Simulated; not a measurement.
# C_As in AlAs (F-43m), charge −1, part 2 of 2

Wanted: the geometry of C_As at charge −1 in AlAs (F-43m), and the states that it brings. We take a cell of 54 host atoms with 1 As taken out and 1 C put in.

Plane-wave PAW DFT, LDA; relaxation and single points of a defect supercell at fixed charge in a uniform background.

So far: The structure; Relaxing the atoms, LDA.

## (3) Levels and charges at this geometry

Level of this step: plane-wave PAW DFT, LDA; single point of a charged defect supercell on the structure relaxed with LDA.

Defect states can disperse in a cell of this size, so the energy is taken again at a 2×2×2 shifted mesh, on the relaxed structure. This run also reports how far each state near the gap is spread.

The sampling is now a 2×2×2 shifted mesh.

File qm1.point/input.yaml:

```yaml
crystal:
  checkpoint: "../qm1.relax_smeared.run"
  host: checkpoint
total_charge: -1
basis:
  ecutwfc: 420
  xc_grid: 2
hamiltonian:
  xc: lda
kpoints:
  mp_grid: { grid: [2, 2, 2], shift: [0.5, 0.5, 0.5] }
scf:
  occupations: { method: fermi_dirac, width: 0.01 }
  max_iter: 80
output:
  forces: true
  eigenvalues: true
  charged_corrections:
    epsilon: 9.51
    static_epsilon: 11.54
    defect_position: [0.083333, 0.75, 0.75]
  eigenstates: { localisation: true }
  populations: true
  band_densities: [{ bands: [v1, v1] }, { bands: [c1, c1] }]
  write_density: true
  write_potential: true
  volumetric_format: npy
checkpoint:
  write: "../qm1.point.run"
  compress: false
  write_wavefunctions: false
  write_every: 100000
```

The run is started by

```bash
> dft run input.yaml --threads 4 --pin off --max-ram 7536MiB --backend cpu --events-out ev --progress --plain --runs-dir out
```

Numbers of over 12 decimals in the logs are rounded to 6 here.

Output:

```text
[...]
Warning: at least one further symmetry operation maps every atom of the structure, as the run holds it, onto an atom to within 2.01e-5 (fractional), and is not used: no operation is sought that the atoms, as the run holds them, miss by more than 2.00e-5, [...]
Warning: 19 further operations each map every atom onto an atom to within the bar at which the run's group was sought, crystal.symmetry.tolerance = 1.0e-5 (fractional) or twice it, and were not used: together with those that the run uses (1 unitary) they do [...]
crystal.checkpoint: the structure is that of <dir>, a `relax` run, at its step 6: its result, under lda at a charge of -1 e; 54 atoms read, 0 with a starting moment; no density is read with it (checkpoint.read); crystal.structure_sha256 for this input is
[...]
Crystal: 54 atoms, lattice volume = 1203.938 Å³
Basis set: ecut = 420 eV, 23505 PW (Γ), exchange–correlation on 160×160×160 points (8 copies of the dense FFT grid, shifted against one another)
Bands: 292, of which v1, the nominal top of the filled ones, is band 238 counted from 1 (237 counted from 0)
Symmetry: 1 space group operations
[...]
k-points: 4 of 8 (time reversal used)
[...]
SCF iter   1: F=—  HF=-138223.238537 eV  |F-HF|=—  |Δ(HF+E_count)|=         —  Δρ=6.15e-3  dr2=4.72e-1  ethr=1.77e-3  ⟨swp⟩=6.0  Hψ=4494  notcnv=0  defer=90
[...]
SCF iter   8: F=-138223.021306 eV  HF=-138223.021306 eV  |F-HF|=1.02e-8  |Δ(HF+E_count)|=   3.11e-7  Δρ=1.55e-6  dr2=2.81e-8  ethr=2.10e-11  ⟨swp⟩=14.0  Hψ=9790  notcnv=0
SCF 1 converged in 8 iterations: F = -138223.021306 eV  dr2 = 2.81e-8
[...]
SCF converged after 8 iterations
Free energy (F): -138223.021306 eV
[...]
Internal energy: -138223.021306 eV  (E = F + TS)
E sigma→0 (E₀):  -138223.021306 eV
Fermi energy:    6.901880 eV
[...]
--- Forces (eV/Å), atoms counted from 1 ---
  atom   1  Al     0.01846288     0.00428446     0.00426563
  atom   2  As     0.01080648    -0.00492293    -0.00481509
  [... 2 atoms left out ...]
  atom   5  Al    -0.02797332     0.02119465    -0.02816351
  [... 2 atoms left out ...]
  atom   8  As     0.06414126     0.00048287     0.00658733
  [... 3 atoms left out ...]
  atom  12  As     0.00613825    -0.05596568     0.00600469
  atom  13  Al    -0.02834321    -0.02840314     0.02133094
  [... 3 atoms left out ...]
  atom  17  Al     0.02080007     0.02071417     0.02086554
  atom  18  C      0.00767364     0.00777520     0.00735205
  [... 11 atoms left out ...]
  atom  30  As     0.00625613     0.00035521     0.06377148
  [... 3 atoms left out ...]
  atom  34  As     0.00632015     0.06396789     0.00049321
  atom  35  Al     0.02146756    -0.02814625    -0.02828055
  atom  36  As    -0.06558727     0.00050876     0.00032266
  [... 18 atoms left out ...]
  max |Σ_I F_I| component: 8.03e-6 eV/Å
--- Charged-cell corrections in eV (Makov–Payne, q = -1.000 e, ε = 9.510 of the electrons, 11.540 with the ions) ---
[...]
E_corr1          = +0.205548  (monopole, q²α_M/2εL)
  F Makov-Payne    = n/a  (the rows are of the electrons' constant alone; dft place-levels tells what screens the charge)
[...]
--- Band table (eV) ---
[...]
[... further k-points left out ...]
--- Löwdin populations: 54 sites ---
  site symbol       q [e]
     0     Al      2.6252
     1     As     15.3645
  [... 2 atoms left out ...]
     4     Al      2.4783
  [... 2 atoms left out ...]
     7     As     15.3608
  [... 3 atoms left out ...]
    11     As     15.3613
    12     Al      2.4783
  [... 3 atoms left out ...]
    16     Al      2.4780
    17      C      5.0640
  [... 11 atoms left out ...]
    29     As     15.3608
  [... 3 atoms left out ...]
    33     As     15.3608
    34     Al      2.4783
    35     As     15.3612
  [... 18 atoms left out ...]
  spilling = 0.002847 (of n_electrons = 476.000000)
--- Band densities, each state counted as filled ---
  window                                       electrons  max residual (eV)  cut levels
  bands: [v1, v1]                               2.000000             1.6e-9           1
  bands: [c1, c1]                               2.000000             4.0e-5           1
```

Elapsed: 84 s, on 4 threads of Arm Neoverse V2, shared host; peak memory 5.4 GiB; 5.5 min of CPU time.

Under LDA at a 2×2×2 shifted mesh the largest force component on this structure is 0.07 eV/Å.

States next to the filling edge at the first k-point, on the run's own zero (eigenstates.tsv). The participation number counts the atoms that a state is spread over, of 54; bands count from 0.

```
spin  band  energy (eV)  occupation  participation  largest share on  share
both   232        5.529        2.00           33.8              As48   0.07
both   233        5.577        2.00           35.2               As4   0.05
both   234        5.737        2.00           38.6              As12   0.05
both   235        5.737        2.00           38.6              As16   0.05
both   236        6.104        2.00           42.0              As12   0.03
both   237        6.104        2.00           42.0              As54   0.03
both   238        7.974        0.00           45.9               Al5   0.04
both   239        7.974        0.00           45.9              Al13   0.04
both   240        7.996        0.00           34.1               C18   0.06
both   241        8.143        0.00           45.1               Al5   0.04
both   242        8.318        0.00           48.8              Al47   0.03
```

Under LDA at the first k-point of a 2×2×2 shifted mesh, the highest filled state is spread over 42 of 54 atoms, and the lowest empty one, 1.87 eV above it, is spread over 46 of 54 atoms.

Valence electrons by atom (Löwdin), nearest atoms first, with the excess over far atoms of the same element, which can also hold differences between inequivalent host sites (the log counts sites from 0):

```
atom  distance from the centre (Å)  electrons  excess
 C18                          0.01      5.064       -
Al35                          2.02      2.478  -0.138
Al13                          2.03      2.478  -0.138
Al17                          2.03      2.478  -0.138
 Al5                          2.03      2.478  -0.138
As30                          3.90     15.361  -0.002
As36                          3.90     15.361  -0.001
As34                          3.90     15.361  -0.001
```

Smooth density of the highest filled band in the ac plane at fractional y = 0.750, through the centre, with atoms of As and C within 0.45 Å of it.

Values in units of 1e-3 Å⁻³, 13 rows by 16 columns, each cell a mean:
```
0.2 0.4 2.4 2.4 0.8 0.9 0.6 1.7 2.6 1.4 1.0 0.8 0.9 2.4 2.3 0.7
1.9 0.6 0.1 0.2 1.6 5.7 3.5 0.4 0.1 0.8 4.7 5.9 1.1 0.2 0.2 0.8
6.6 5.0 0.5 0.1 1.1 6.3 4.7 1.1 0.2 0.3 3.8 7.4 2.4 0.8 0.3 0.7
1.0 7.5 6.1 1.2 0.1 0.7 0.9 4.6 3.4 0.7 0.3 1.3 1.8 7.2 2.9 0.4
0.4 0.6 2.0 1.2 0.4 0.4 1.5 5.4 4.5 1.4 0.3 0.5 3.6 6.2 3.0 0.8
3.9 1.3 0.1 0.2 1.8 3.3 1.3 0.4 0.5 0.6 2.3 1.9 0.4 0.4 0.4 2.0
9.4 3.4 0.6 0.2 1.4 5.8 4.5 1.7 0.3 0.6 4.7 6.3 1.7 0.3 0.3 3.7
3.1 0.1 5.6 2.7 0.5 2.1 0.5 3.1 2.4 0.4 1.4 1.6 0.9 3.4 0.8 1.0
0.3 1.8 7.5 6.0 1.4 0.7 2.0 3.6 3.2 1.2 0.2 0.7 3.8 6.4 2.7 0.3
1.1 0.2 0.7 1.2 1.1 1.7 0.8 0.5 0.5 0.4 0.9 0.8 0.5 1.0 0.8 1.0
6.1 1.5 0.1 0.1 1.6 7.0 5.0 0.6 0.0 0.3 2.4 4.0 1.6 0.3 0.4 3.4
6.0 0.8 2.5 1.0 0.6 4.4 1.8 2.1 1.4 0.4 2.1 3.2 1.6 2.3 0.5 2.4
1.0 1.5 8.4 5.4 1.0 0.7 1.6 6.3 6.9 1.8 0.8 2.0 2.4 6.5 2.7 0.5
```
Columns run along a (11.9 Å), rows up along c (11.9 Å). Atoms in or near the plane, at fractional coordinates: As at (0.08, 0.08), As at (0.08, 0.42), C at (0.08, 0.75), As at (0.42, 0.08), As at (0.41, 0.42), As at (0.41, 0.75), As at (0.76, 0.08), As at (0.75, 0.42), As at (0.76, 0.75).

Smooth density of the lowest empty band in the ac plane at fractional y = 0.750, through the centre, with atoms of As and C within 0.45 Å of it.

Ten even steps from '0' (-1.58 × 1e-3 Å⁻³) to '9' (4.63 × 1e-3 Å⁻³), each cell a mean:
```
7433333445654333334677543333335799
8643333445554333334567643333345899
7543333444443333334455443333345677
5443344433334433333444334433344445
4565433333345555433333345554333333
3467643333334115533333334125433333
4445654454434424543444334324533454
6433445677654445544566543445444677
8643345799974333344578754333345699
7543344688874322334566654333334567
4433334455543333333444433333333345
4433333443333444333333333433333334
4545543333334567533333344565333333
4411553332334105743332343036433333
3443453333334434543333334334433333
4333343445443344444565433344334555
6433334466654333346899753233334677
6543334456764333346799854333334567
4433334445554333345677653333334455
4433333333444443334455444443333344
4555443333335555433333345676433333
4412543333334214533333344127533223
4432453333444433543333334315533333
4444443345554444444555433444334565
```
Columns run along a (11.9 Å), rows up along c (11.9 Å). Atoms in or near the plane, at fractional coordinates: As at (0.08, 0.08), As at (0.08, 0.42), C at (0.08, 0.75), As at (0.42, 0.08), As at (0.41, 0.42), As at (0.41, 0.75), As at (0.76, 0.08), As at (0.75, 0.42), As at (0.76, 0.75).

Electrostatic potential energy in the ac plane at fractional y = 0.750, through the centre, with atoms of As and C within 0.45 Å of it. With pseudopotentials it is smooth inside the atoms' cores, unlike the true potential.

Ten even steps from '0' (-12 eV) to '9' (16 eV), each cell a mean:
```
1455456642014665566531035655565310
0146777764323567777653235677776510
1246777776655667777776555677777653
5456777777643357777777543467777776
5113677777511322677777402313677777
5000156666513994167776515983266666
4300035323541587136555541686145433
1354355200245311035432354211145410
0146776410025665566531135665566530
2346777653235677777653235677777764
5556777776555677777776555677777776
3224677777532246777776533467777775
0352257777512532577776303314677774
1599425777623995157776417972367775
4147504655552376136555532784156555
4531114542245421145532354210155323
2466666652014666666531135665666410
2467777765323567777653235677777642
5567777777655667777776555677777766
4346777777643356777777543467787776
0121467777511422577777401214677774
0598236777622996157776515982367775
4269614655552388125555531796146666
5421114542245311035532354211145544
```
Columns run along a (11.9 Å; values clipped at the 3rd and 97th percentile), rows up along c (11.9 Å). Atoms in or near the plane, at fractional coordinates: As at (0.08, 0.08), As at (0.08, 0.42), C at (0.08, 0.75), As at (0.42, 0.08), As at (0.41, 0.42), As at (0.41, 0.75), As at (0.76, 0.08), As at (0.75, 0.42), As at (0.76, 0.75).

From the caveats of place-levels on the LDA run of this state at a 2×2×2 shifted mesh, each cut to its opening words:

- charge −1: it parts from the run at its places by a charge that spreads by about 4.2 Å along one vector (1.7 Å or more is wide), by its potential at epsilon 9.51, taken [...]
- charge −1: its alignment with the host at atomic sites is doubtful: the mean over the far sites moves by -0.1181 eV from their farther parts to their nearer, more than [...]

## (4) Outcome

| Property | Result |
| --- | --- |
| charge | −1 |
| total moment | none, the run has no spin polarisation |
| energy gained in the first finished relaxation of this state as set up | 3.72 eV, from the randomly displaced start |
| largest displacement from the ideal sites | 0.41 Å |
| neighbours of C18 | Al 2.02, Al 2.02, Al 2.02, Al 2.02, As 3.90, As 3.90, As 3.90, As 3.90, As 3.90, As 3.90, As 3.90, As 3.90, As 3.90, As 3.90 Å |
| move of C18 off its site | 0.00 Å |
| highest filled state at the first k-point | spread over 42 of 54 atoms |
| lowest empty state at the first k-point | 1.87 eV above it, spread over 46 of 54 atoms |

At charge −1 the cell relaxes by 3.72 eV from its start (a figure that depends in part on that start) in its first finished relaxation; after the last one (LDA) atoms stand up to 0.41 Å from the ideal sites; at the first k-point the highest filled state is spread over 42 of 54 atoms and the lowest empty one lies 1.87 eV above it. place-levels (LDA) holds charge −1 at 0 μB. The energy fell by 3.722 eV from the randomly displaced start; against the sites as typed, Al17 ends farthest off, by 0.41 Å, once the mean shift is taken out. Against a neutral run at the same places, place-levels reads the difference in charge as wide (4.19 Å where it is widest against the cell, wide from 1.69 Å); the carrier so read can be that of either run. Keep in mind: LDA makes the gap too small and tends to spread out bound carriers.

[Logs are printed without paths, hosts, clocks, repeated set-up lines and the standing remarks that a program may print on its own settings, such as how far it seeks lower states.]

[Hosts, paths, dates, database ids (printed as entryN), source tags and the programs' standing remarks are cut or masked in the printed files.]

[A defect's name tells the site on which it was built; relaxed atoms can leave that site.]

[For some hosts the program warned that the k-mesh of the response run may be too coarse for force constants and the static dielectric constant; such warnings are not shown here.]
